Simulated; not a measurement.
# Bands by layer and vacuum level of the (001) face of hcp Tl (6-atom slab), part 2 of 2

How far below the vacuum do the levels of the (001) face of hcp Tl (6-atom slab) lie, and where along the normal do they sit? Spin–orbit coupling is left out of the bands unless a step names it.

DFT, PBEsol, plane-wave PAW, default files, scalar-relativistic.

So far. Step 2 (The crystal that the slab is cut from): At the Fermi level the DOS is 0.75 states/eV a cell, and on the broadened curves Tl 6p holds 73 % of the total there.

## Step 3: Layer-resolved bands, DOS and potential (continued)

The DOS has structure finer than the step of the table below, so its rows give means over 0.5 eV, whole bins alone (the curve runs from -13.8 to 3.12 eV). Peaks (eV: height): total -11.57: 77.3; Tl 5d -11.57: 76.4; Tl 6p -1.18: 3.65, 1.52: 3.71, 2.02: 3.39, 3.02: 3.87; Tl 6s -7.17: 1.26, -6.38: 1.67, -5.38: 2.66, -4.17: 3.69.

DOS against E, zero at the Fermi level; means over each step; values in states/eV/cell:

| E (eV) | total | Tl 5d | Tl 6p | Tl 6s |
| --- | --- | --- | --- | --- |
| -12.5 | 0.00139 | 0.00137 | 4.0e-6 | 7.3e-6 |
| -12.0 | 11.5 | 11.4 | 0.0723 | 0.0866 |
| -11.5 | 70.5 | 69.8 | 0.492 | 0.271 |
| -11.0 | 37.8 | 37.6 | 0.161 | 0.0382 |
| -10.5 | 0.173 | 0.173 | 2.9e-4 | 6.0e-4 |
| -10.0 | 0.181 | 5.1e-4 | 0.0313 | 0.149 |
| -9.5 | 0.610 | 0.00553 | 0.185 | 0.418 |
| -9.0 | 0.888 | 0.0158 | 0.346 | 0.524 |
| -8.5 | 1.12 | 0.0263 | 0.470 | 0.620 |
| -8.0 | 1.43 | 0.0397 | 0.614 | 0.771 |
| -7.5 | 1.39 | 0.0431 | 0.590 | 0.752 |
| -7.0 | 1.78 | 0.0569 | 0.732 | 0.989 |
| -6.5 | 2.09 | 0.0677 | 0.783 | 1.23 |
| -6.0 | 2.19 | 0.0725 | 0.731 | 1.38 |
| -5.5 | 2.95 | 0.0913 | 0.787 | 2.06 |
| -5.0 | 2.47 | 0.0667 | 0.517 | 1.88 |
| -4.5 | 3.55 | 0.0725 | 0.596 | 2.87 |
| -4.0 | 3.14 | 0.0455 | 0.326 | 2.76 |
| -3.5 | 0.218 | 0.00207 | 0.0151 | 0.200 |
| -3.0 | 1.1e-4 | 0 | 1.0e-4 | 1.1e-5 |
| -2.5 | 0.197 | 7.1e-4 | 0.182 | 0.0112 |
| -2.0 | 1.43 | 0.0117 | 1.30 | 0.101 |
| -1.5 | 2.03 | 0.0244 | 1.76 | 0.219 |
| -1.0 | 3.45 | 0.0485 | 2.91 | 0.450 |
| -0.5 | 3.41 | 0.0421 | 2.78 | 0.537 |
| 0.0 | 3.20 | 0.0354 | 2.50 | 0.601 |
| 0.5 | 2.75 | 0.0301 | 2.18 | 0.493 |
| 1.0 | 3.02 | 0.0299 | 2.28 | 0.631 |
| 1.5 | 3.81 | 0.0409 | 3.12 | 0.567 |
| 2.0 | 3.33 | 0.0343 | 2.76 | 0.434 |
| 2.5 | 2.74 | 0.0248 | 2.28 | 0.315 |

Sums over each group's atoms; a table of it gives point samples, which can step over narrow peaks. Table of DOS of the group by E, zero at the Fermi level; 7 of 12 lines; values in states/eV:

| E (eV) | other layers: Tl 5d | layer 1: Tl 5d | layer 2: Tl 5d | layer 3: Tl 5d | other layers: Tl 6p | other layers: Tl 6s | layer 2: Tl 6p |
| --- | --- | --- | --- | --- | --- | --- | --- |
| -12.5 | 5.5e-5 | 2.1e-5 | 2.0e-5 | 1.4e-5 | 0 | 0 | 0 |
| -12.0 | 3.52 | 1.30 | 1.23 | 0.988 | 0.0199 | 0.0275 | 0.00585 |
| -11.5 | 37.8 | 14.8 | 11.3 | 11.7 | 0.270 | 0.142 | 0.111 |
| -11.0 | 18.6 | 3.72 | 7.17 | 7.68 | 0.0690 | 0.0153 | 0.0226 |
| -10.5 | 0.00131 | 5.3e-5 | 4.2e-4 | 8.3e-4 | 5.9e-6 | 5.4e-5 | 2.3e-6 |
| -10.0 | 2.1e-4 | 9.4e-5 | 7.0e-5 | 4.2e-5 | 0.0149 | 0.0793 | 0.00536 |
| -9.5 | 0.00326 | 0.00102 | 0.00103 | 0.00122 | 0.113 | 0.254 | 0.0330 |
| -9.0 | 0.00783 | 0.00215 | 0.00225 | 0.00343 | 0.172 | 0.261 | 0.0652 |
| -8.5 | 0.0122 | 0.00335 | 0.00403 | 0.00487 | 0.223 | 0.296 | 0.0932 |
| -8.0 | 0.0210 | 0.00595 | 0.00721 | 0.00780 | 0.325 | 0.409 | 0.141 |
| -7.5 | 0.0201 | 0.00482 | 0.00727 | 0.00799 | 0.268 | 0.344 | 0.113 |
| -7.0 | 0.0278 | 0.00712 | 0.0115 | 0.00916 | 0.359 | 0.484 | 0.140 |
| -6.5 | 0.0335 | 0.00795 | 0.0138 | 0.0118 | 0.391 | 0.613 | 0.117 |
| -6.0 | 0.0368 | 0.00893 | 0.0146 | 0.0133 | 0.369 | 0.692 | 0.129 |
| -5.5 | 0.0484 | 0.0113 | 0.0186 | 0.0185 | 0.420 | 1.09 | 0.127 |
| -5.0 | 0.0322 | 0.00891 | 0.0119 | 0.0114 | 0.246 | 0.901 | 0.0846 |
| -4.5 | 0.0375 | 0.00989 | 0.0131 | 0.0145 | 0.306 | 1.46 | 0.102 |
| -4.0 | 0.0232 | 0.00576 | 0.00789 | 0.00952 | 0.164 | 1.46 | 0.0592 |
| -3.5 | 3.2e-4 | 1.0e-4 | 1.2e-4 | 1.1e-4 | 0.00224 | 0.0393 | 7.9e-4 |
| -3.0 | 0 | 0 | 0 | 0 | 0 | 0 | 0 |
| -2.5 | 2.0e-4 | 8.0e-5 | 6.0e-5 | 5.6e-5 | 0.0612 | 0.00300 | 0.0161 |
| -2.0 | 0.00637 | 0.00185 | 0.00233 | 0.00219 | 0.706 | 0.0528 | 0.242 |
| -1.5 | 0.00884 | 0.00206 | 0.00338 | 0.00340 | 0.646 | 0.0800 | 0.215 |
| -1.0 | 0.0245 | 0.00533 | 0.00934 | 0.00984 | 1.45 | 0.226 | 0.554 |
| -0.5 | 0.0242 | 0.00703 | 0.00773 | 0.00945 | 1.61 | 0.321 | 0.472 |
| 0.0 | 0.0177 | 0.00525 | 0.00620 | 0.00624 | 1.27 | 0.310 | 0.436 |
| 0.5 | 0.0145 | 0.00381 | 0.00562 | 0.00508 | 1.08 | 0.247 | 0.378 |
| 1.0 | 0.0145 | 0.00404 | 0.00578 | 0.00467 | 1.12 | 0.329 | 0.260 |
| 1.5 | 0.0227 | 0.00549 | 0.00810 | 0.00910 | 1.72 | 0.300 | 0.391 |
| 2.0 | 0.0181 | 0.00416 | 0.00734 | 0.00661 | 1.48 | 0.244 | 0.432 |
| 2.5 | 0.0114 | 0.00332 | 0.00492 | 0.00315 | 1.02 | 0.115 | 0.310 |
| 3.0 | 0.0174 | 0.00398 | 0.00732 | 0.00609 | 1.77 | 0.287 | 0.496 |

This run's widths, added to any smearing of the DOS itself: Gaussian 0.2 eV, Lorentzian 0.1 eV plus 0.03 an eV of depth. The intensity by binding energy, zero at the Fermi level; values in % of the maximum within 13 eV:

| binding energy (eV) | 21.2 eV | 150 eV | 1486.7 eV | 5950 eV |
| --- | --- | --- | --- | --- |
| -1 | 1.26 | 0.0672 | 0.0653 | 0.0756 |
| 0 | 43.3 | 0.443 | 0.323 | 0.585 |
| 1 | 81.1 | 0.757 | 0.596 | 1.13 |
| 2 | 36.1 | 0.394 | 0.307 | 0.528 |
| 3 | 3.08 | 0.176 | 0.165 | 0.214 |
| 4 | 32.8 | 1.14 | 0.902 | 1.80 |
| 5 | 38.6 | 1.29 | 0.922 | 1.65 |
| 6 | 36.5 | 1.14 | 0.893 | 1.47 |
| 7 | 30.2 | 1.07 | 0.888 | 1.31 |
| 8 | 23.2 | 1.18 | 1.08 | 1.42 |
| 9 | 13.1 | 1.68 | 1.72 | 1.96 |
| 10 | 3.31 | 4.37 | 4.79 | 4.96 |
| 11 | - | 53.5 | 61.6 | 63.6 |
| 12 | - | 35.3 | 34.9 | 34.7 |
| 13 | - | 3.61 | 3.65 | 3.66 |

Maxima picked by a test of local sharpness, so broad peaks and shoulders can be missing; peaks within 0.45 eV of a curve's cut are left out. Valence peaks, by row:

| photon energy (eV) | binding energy (eV) | height (% of the maximum within 13 eV) | main shell | its share (%) |
| --- | --- | --- | --- | --- |
| 21.2 | 7.85 | 24.79 | Tl 6p | 64.59 |
| 21.2 | 7.1 | 30.77 | Tl 6p | 64.29 |
| 21.2 | 6.3 | 37.8 | Tl 6p | 59.81 |
| 21.2 | 5.4 | 44.73 | Tl 6p | 50.61 |
| 21.2 | 4.5 | 44.67 | Tl 6s | 64.1 |
| 21.2 | 1.85 | 39.14 | Tl 6p | 95.27 |
| 21.2 | 1.2 | 87.55 | Tl 6p | 95.11 |
| 21.2 | 0.55 | 100 | Tl 6p | 94.42 |
| 150 | 11.45 | 100 | Tl 5d | 99.89 |
| 1487 | 11.4 | 100 | Tl 5d | 99.92 |
| 5950 | 11.4 | 100 | Tl 5d | 99.82 |

The planar mean, electrostatic potential oscillates, so the rows of the table below give means over windows of 2.76 Å about each position, cut where the curve ends. Its maxima inside the range that stand out by 2 % of the span (Å: eV): 9.4: 1.36, 12.2: 1.33, 14.9: 1.51, 17.6: 1.33, 20.4: 1.36. Its minima: 8.0: -12.0, 10.7: -11.9, 13.6: -12.0, 16.2: -12.0, 19.1: -11.9, 21.8: -12.0.

From the Fermi level. Table of planar mean, electrostatic potential by z; means over each step:

z (Å), planar mean, electrostatic potential (eV) and a bar from the least value:
```
     1.38        3.7 ##############################
     4.14        3.7 ##############################
     6.90       -2.2 ##########
     9.66       -5.1 
    12.42       -5.3 
    15.18       -5.1 #
    17.94       -5.3 
    20.70       -5.1 
    23.46        0.9 ####################
    26.22        3.7 ##############################
    28.98        3.7 ##############################
```

The spectra weight each projected shell by its atomic cross section (Dirac–Hartree–Slater) and angular factor, for unpolarised light with the analyser at 54.7° from the beam. Broadening, on top of any smearing of the DOS itself: a Gaussian of 0.2 eV and a Lorentzian of 0.1 eV plus 0.03 times the binding energy (full widths), Fermi edge at 20 K. Each atom is damped by exp[−depth/(λ cos θ)], θ = 75° from the normal, λ from the universal curve. Curves are cut 10 eV under the photon energy, above any shell that the free atom's threshold puts out of reach, or at the lower edge of the window: 10.2 eV at 21.2 eV, 13.8 eV at 150 eV, 13.8 eV at 1486.7 eV and 13.8 eV at 5950 eV. Dipole terms alone, which is rough above 3 keV; no background, satellites or final-state effects.

How the area divides among the shells (%):

| shell | 21.2 eV | 150 eV | 1486.7 eV | 5950 eV |
| --- | --- | --- | --- | --- |
| Tl 6s | 28.0 | 3.2 | 1.9 | 4.3 |
| Tl 6p | 72.0 | 1.3 | 0.8 | 1.7 |
| Tl 5d | 0.0 | 95.6 | 97.2 | 94.0 |

Cross sections used, in Mb an electron:

| shell | 21.2 eV | 150 eV | 1486.7 eV | 5950 eV |
| --- | --- | --- | --- | --- |
| Tl 6s | 0.21 | 0.0087 | 4.1e-4 | 3.9e-5 |
| Tl 6p | 0.60 | 0.0040 | 1.9e-4 | 1.6e-5 |
| Tl 5d | - | 0.042 | 0.0032 | 1.3e-4 |

Regions along c: top from 20.4 to 25.8 Å, middle from 13.5 to 16.3 Å.

States with weight above 0.08 nearest the zero at K of the zone, within the window kept, -8.0 to 2.8 eV (levels that the program groups as degenerate share a row):

| E (eV) | weight, total | weight, top | weight, middle |
| --- | --- | --- | --- |
| -4.11 | 2.00 | 0.49 | 0.39 |
| -1.23 | 1.00 | 0.06 | 0.28 |
| -0.82 | 1.00 | 0.17 | 0.04 |
| -0.68 | 2.00 | 0.24 | 0.46 |
| -0.15 | 1.00 | 0.25 | 0.22 |
| 0.12 | 2.00 | 0.44 | 0.15 |
| 0.65 | 1.00 | 0.26 | 0.12 |
| 1.21 | 2.00 | 0.38 | 0.38 |
| 1.59 | 1.00 | 0.19 | 0.12 |
| 2.44 | 1.00 | 0.08 | 0.23 |

States with weight above 0.08 nearest the zero at Γ of the zone, within the window kept, -8.0 to 2.8 eV (levels that the program groups as degenerate share a row):

| E (eV) | weight, total | weight, top | weight, middle |
| --- | --- | --- | --- |
| -6.87 | 1.00 | 0.20 | 0.15 |
| -5.67 | 1.00 | 0.12 | 0.20 |
| -2.38 | 1.00 | 0.15 | 0.18 |
| -0.95 | 1.00 | 0.27 | 0.11 |
| 0.89 | 1.00 | 0.28 | 0.12 |
| 2.62 | 1.00 | 0.27 | 0.11 |

States with weight above 0.08 nearest the zero at M of the zone, within the window kept, -8.0 to 2.8 eV (levels that the program groups as degenerate share a row):

| E (eV) | weight, total | weight, top | weight, middle |
| --- | --- | --- | --- |
| -4.63 | 1.00 | 0.08 | 0.24 |
| -4.50 | 1.00 | 0.25 | 0.17 |
| -4.44 | 1.00 | 0.17 | 0.06 |
| -2.35 | 1.00 | 0.19 | 0.23 |
| -2.16 | 1.00 | 0.07 | 0.19 |
| -1.71 | 1.00 | 0.34 | 0.07 |
| -1.23 | 1.00 | 0.09 | 0.14 |
| -0.80 | 1.00 | 0.26 | 0.15 |
| 0.08 | 1.00 | 0.11 | 0.22 |
| 1.77 | 1.00 | 0.17 | 0.17 |

The largest force component on a free atom is 0.005 eV/Å, so the atoms are at rest for these settings too. At the Fermi level the DOS is 3.18 states/eV a cell, and on the broadened curves Tl 6p holds 78 % of the total there.

## Step 4: Other settings

This step: DFT, PBEsol, plane-wave PAW, default files, scalar-relativistic; changed: scf.algorithm = "density_mixing", crystal.symmetry = {"detect": false}.

Some settings are changed to see whether the read-outs move.

input.yaml reads:

```yaml
crystal:
  lattice:
    - [3.456, 0.0, 0.0]
    - [-1.728, 2.9929837955, 0.0]
    - [0.0, 0.0, 29.8125]
  atoms:
    - { symbol: Tl, position: [0.3333333333, 0.6666666667, 0.730416496] }
    - { symbol: Tl, position: [0.6666666667, 0.3333333333, 0.6376499573] }
    - { symbol: Tl, position: [0.3333333333, 0.6666666667, 0.546331237] }
    - { symbol: Tl, position: [0.6666666667, 0.3333333333, 0.453668763] }
    - { symbol: Tl, position: [0.3333333333, 0.6666666667, 0.3623500427] }
    - { symbol: Tl, position: [0.6666666667, 0.3333333333, 0.269583504] }
  symmetry: { detect: false }
kpoints:
  mp_grid: { grid: [12, 12, 1] }
scf:
  occupations: { method: fermi_dirac, width: 0.05 }
  n_extra_bands: 11
  algorithm: density_mixing
hamiltonian:
  xc: pbesol
  pseudopotentials: { kind: paw }
output:
  forces: true
  write_potential: true
  volumetric_format: []
  dos:
    projected: true
    de: 0.05
    e_range: [-30, 12]
    method: { smearing: { sigma: 0.15, scheme: gaussian } }
```

Started as:

```bash
$ dft run input.yaml --threads 4 --pin off --max-ram 10240MiB --backend cpu --events-out ev --progress --plain --runs-dir out
```

Numbers of over 12 decimals in the logs are rounded to 6 here.

Output:

```text
[...]
Crystal: 6 atoms, lattice volume = 308.373 Å³
Basis set: ecut = 420 eV, 5961 PW (Γ), exchange–correlation on 48×48×400 points (8 copies of the dense FFT grid, shifted against one another)
Bands: 50, of which v1, the nominal top of the filled ones, is band 39 counted from 1 (38 counted from 0)
Symmetry: 1 space group operations
k-points: 74 of 144 (time reversal used)
[...]
SCF iter   1: F=—  HF=-67773.594107 eV  |F-HF|=—  |Δ(HF+E_count)|=         —  Δρ=2.05e-3  dr2=2.43e-2  ethr=1.77e-3  ⟨swp⟩=7.0  Hψ=15567  notcnv=0  defer=48
[...]
SCF iter   7: F=-67773.586283 eV  HF=-67773.586283 eV  |F-HF|=1.49e-8  |Δ(HF+E_count)|=   6.54e-8  Δρ=2.44e-6  dr2=3.62e-8  ethr=1.28e-10  ⟨swp⟩=15.9  Hψ=29690  notcnv=0
SCF 1 converged in 7 iterations: F = -67773.586283 eV  dr2 = 3.62e-8
[...]
SCF converged after 7 iterations
Free energy (F): -67773.586283 eV
[...]
Internal energy: -67773.561668 eV  (E = F + TS)
E sigma→0 (E₀):  -67773.573976 eV
Entropy (-TS):   -0.024614 eV (-4.102 meV/atom)
Fermi energy:    4.065149 eV
[...]
--- Forces (eV/Å), atoms counted from 1 ---
  atom   1  Tl    -0.00000003     0.00000003    -0.00515099
  atom   2  Tl     0.00000002    -0.00000003    -0.00319987
  atom   3  Tl    -0.00000002     0.00000000     0.00453029
  atom   4  Tl    -0.00000000     0.00000000    -0.00453021
  atom   5  Tl    -0.00000000     0.00000000     0.00319973
  atom   6  Tl     0.00000002    -0.00000004     0.00515101
  max |Σ_I F_I| component: 3.52e-8 eV/Å
--- Band table (eV; the first three rows and the last of 74) ---
  k-point 0: bands = [... 35 lower, -1.6012, 1.6902, 3.1183, 4.9558, 6.6867, 7.4855, 8.2602, 8.5221, ... 7 higher]
  k-point 1: bands = [... 35 lower, -1.5034, 1.8512, 3.2498, 5.0623, 6.7819, 7.5971, 8.3619, 8.6237, ... 7 higher]
  k-point 2: bands = [... 35 lower, -1.2084, 2.3191, 3.6276, 5.3447, 7.0025, 7.9007, 8.2547, 8.5663, ... 7 higher]
  k-point 73: bands = [... 35 lower, -0.3731, 1.7105, 1.9083, 2.3546, 2.8343, 3.2642, 4.1415, 5.8340, ... 7 higher]
```

Wall time 19 s (4 threads of Intel Xeon Platinum 8375C at 2.90GHz (Ice Lake), shared host); peak memory 1.3 GiB; 76 s of CPU time.

Numbers from this step:

```yaml
symmetry_operations: 1
```

This run's widths, added to any smearing of the DOS itself: Gaussian 0.15 eV, Lorentzian 0.05 eV plus 0.03 an eV of depth. Intensity against binding energy, zero at the Fermi level; values in % of the maximum within 13 eV:

| binding energy (eV) | 21.2 eV | 40.8 eV | 100 eV | 1486.7 eV | 5950 eV |
| --- | --- | --- | --- | --- | --- |
| -1.0 | 0.750 | 0.0486 | 0.0501 | 0.0535 | 0.0595 |
| -0.5 | 1.58 | 0.0545 | 0.0571 | 0.0628 | 0.0741 |
| 0.0 | 40.9 | 0.150 | 0.198 | 0.306 | 0.556 |
| 0.5 | 96.4 | 0.285 | 0.397 | 0.639 | 1.21 |
| 1.0 | 87.7 | 0.271 | 0.366 | 0.592 | 1.09 |
| 1.5 | 46.9 | 0.177 | 0.227 | 0.338 | 0.596 |
| 2.0 | 40.7 | 0.161 | 0.202 | 0.293 | 0.507 |
| 2.5 | 6.94 | 0.105 | 0.114 | 0.136 | 0.182 |
| 3.0 | 2.33 | 0.109 | 0.117 | 0.136 | 0.170 |
| 3.5 | 5.47 | 0.132 | 0.160 | 0.224 | 0.345 |
| 4.0 | 36.7 | 0.248 | 0.452 | 0.906 | 1.79 |
| 4.5 | 44.8 | 0.325 | 0.550 | 1.02 | 1.95 |
| 5.0 | 36.2 | 0.341 | 0.507 | 0.848 | 1.53 |
| 5.5 | 43.4 | 0.412 | 0.590 | 0.959 | 1.69 |
| 6.0 | 36.4 | 0.421 | 0.552 | 0.827 | 1.37 |
| 6.5 | 34.9 | 0.460 | 0.576 | 0.819 | 1.30 |
| 7.0 | 30.4 | 0.507 | 0.603 | 0.802 | 1.20 |
| 7.5 | 25.4 | 0.582 | 0.660 | 0.829 | 1.15 |
| 8.0 | 24.6 | 0.723 | 0.800 | 0.963 | 1.28 |
| 8.5 | 19.2 | 0.931 | 0.994 | 1.13 | 1.38 |
| 9.0 | 14.9 | 1.31 | 1.37 | 1.50 | 1.71 |
| 9.5 | 9.70 | 2.08 | 2.13 | 2.26 | 2.41 |
| 10.0 | 3.67 | 3.94 | 3.99 | 4.15 | 4.22 |
| 10.5 | - | 10.9 | 11.1 | 11.6 | 11.7 |
| 11.0 | - | 58.5 | 59.6 | 62.5 | 62.7 |
| 11.5 | - | 97.8 | 97.7 | 97.3 | 97.3 |
| 12.0 | - | 31.6 | 31.6 | 31.4 | 31.4 |
| 12.5 | - | 7.11 | 7.11 | 7.11 | 7.12 |
| 13.0 | - | 3.06 | 3.07 | 3.08 | 3.08 |
| 13.5 | - | 1.72 | 1.72 | 1.73 | 1.74 |

Spectra as before, but with a recipe of its own (widths, and in some runs the light), which changes peak heights and what is resolved: Gaussian 0.15 eV, Lorentzian 0.05 eV plus 0.03 times the binding energy, unpolarised light, analyser at 54.7°, emission 0° from the normal, Fermi edge at 300 K; some photon energies differ too.

The work function move by 0.00 eV at most against the base run, and the converged energy is the same to the last digits.

## Step 5: Results

| Quantity | Value |
| --- | --- |
| work function | 3.74 eV |

In words: The Fermi level of the (001) face of hcp Tl (6-atom slab) lies 3.74 eV below the vacuum. No level with weight over 0.3 between −3.0 and 2.8 eV at the labelled points has over 36 % of its weight in the top region and under 6 % in the middle, the test used here for a surface state; levels near these limits can still be surface states of a thicker slab. At 21.2 eV the valence spectrum has its highest listed peaks within 9.75 eV at 0.6 eV (Tl 6p), 1.2 eV (Tl 6p), 1.9 eV (Tl 6p), 4.5 eV (Tl 6s) and 5.4 eV (Tl 6p). At 1486.7 eV the valence spectrum has its highest listed peak within 13 eV at 11.4 eV (Tl 5d). The shell named is the one with most of the intensity, cross sections included, not always the one with most states there. Semilocal functionals put filled localised shells such as Tl 5d too near the top of the filled states. Small or evenly spaced maxima in the DOS and spectra can be ripples of the k-mesh or the slab's few quantum-well levels. Spin–orbit coupling is left out, which matters for the heavy atoms here. The slab's own atoms span 13.7 Å, so bulk bands appear as a few quantum-well levels, and states of the two faces can mix.

[Logs are printed without paths, hosts, clocks, repeated set-up lines and the standing remarks that a program may print on its own settings, such as how far it seeks lower states.]

[Hosts, paths, dates, database ids (printed as entryN), source tags and the programs' standing remarks are cut or masked in the printed files.]

[Maps of the electrostatic potential energy from the program leave out the sawtooth potential of an applied field or a dipole correction, so their vacuum need not be flat; work functions include it.]
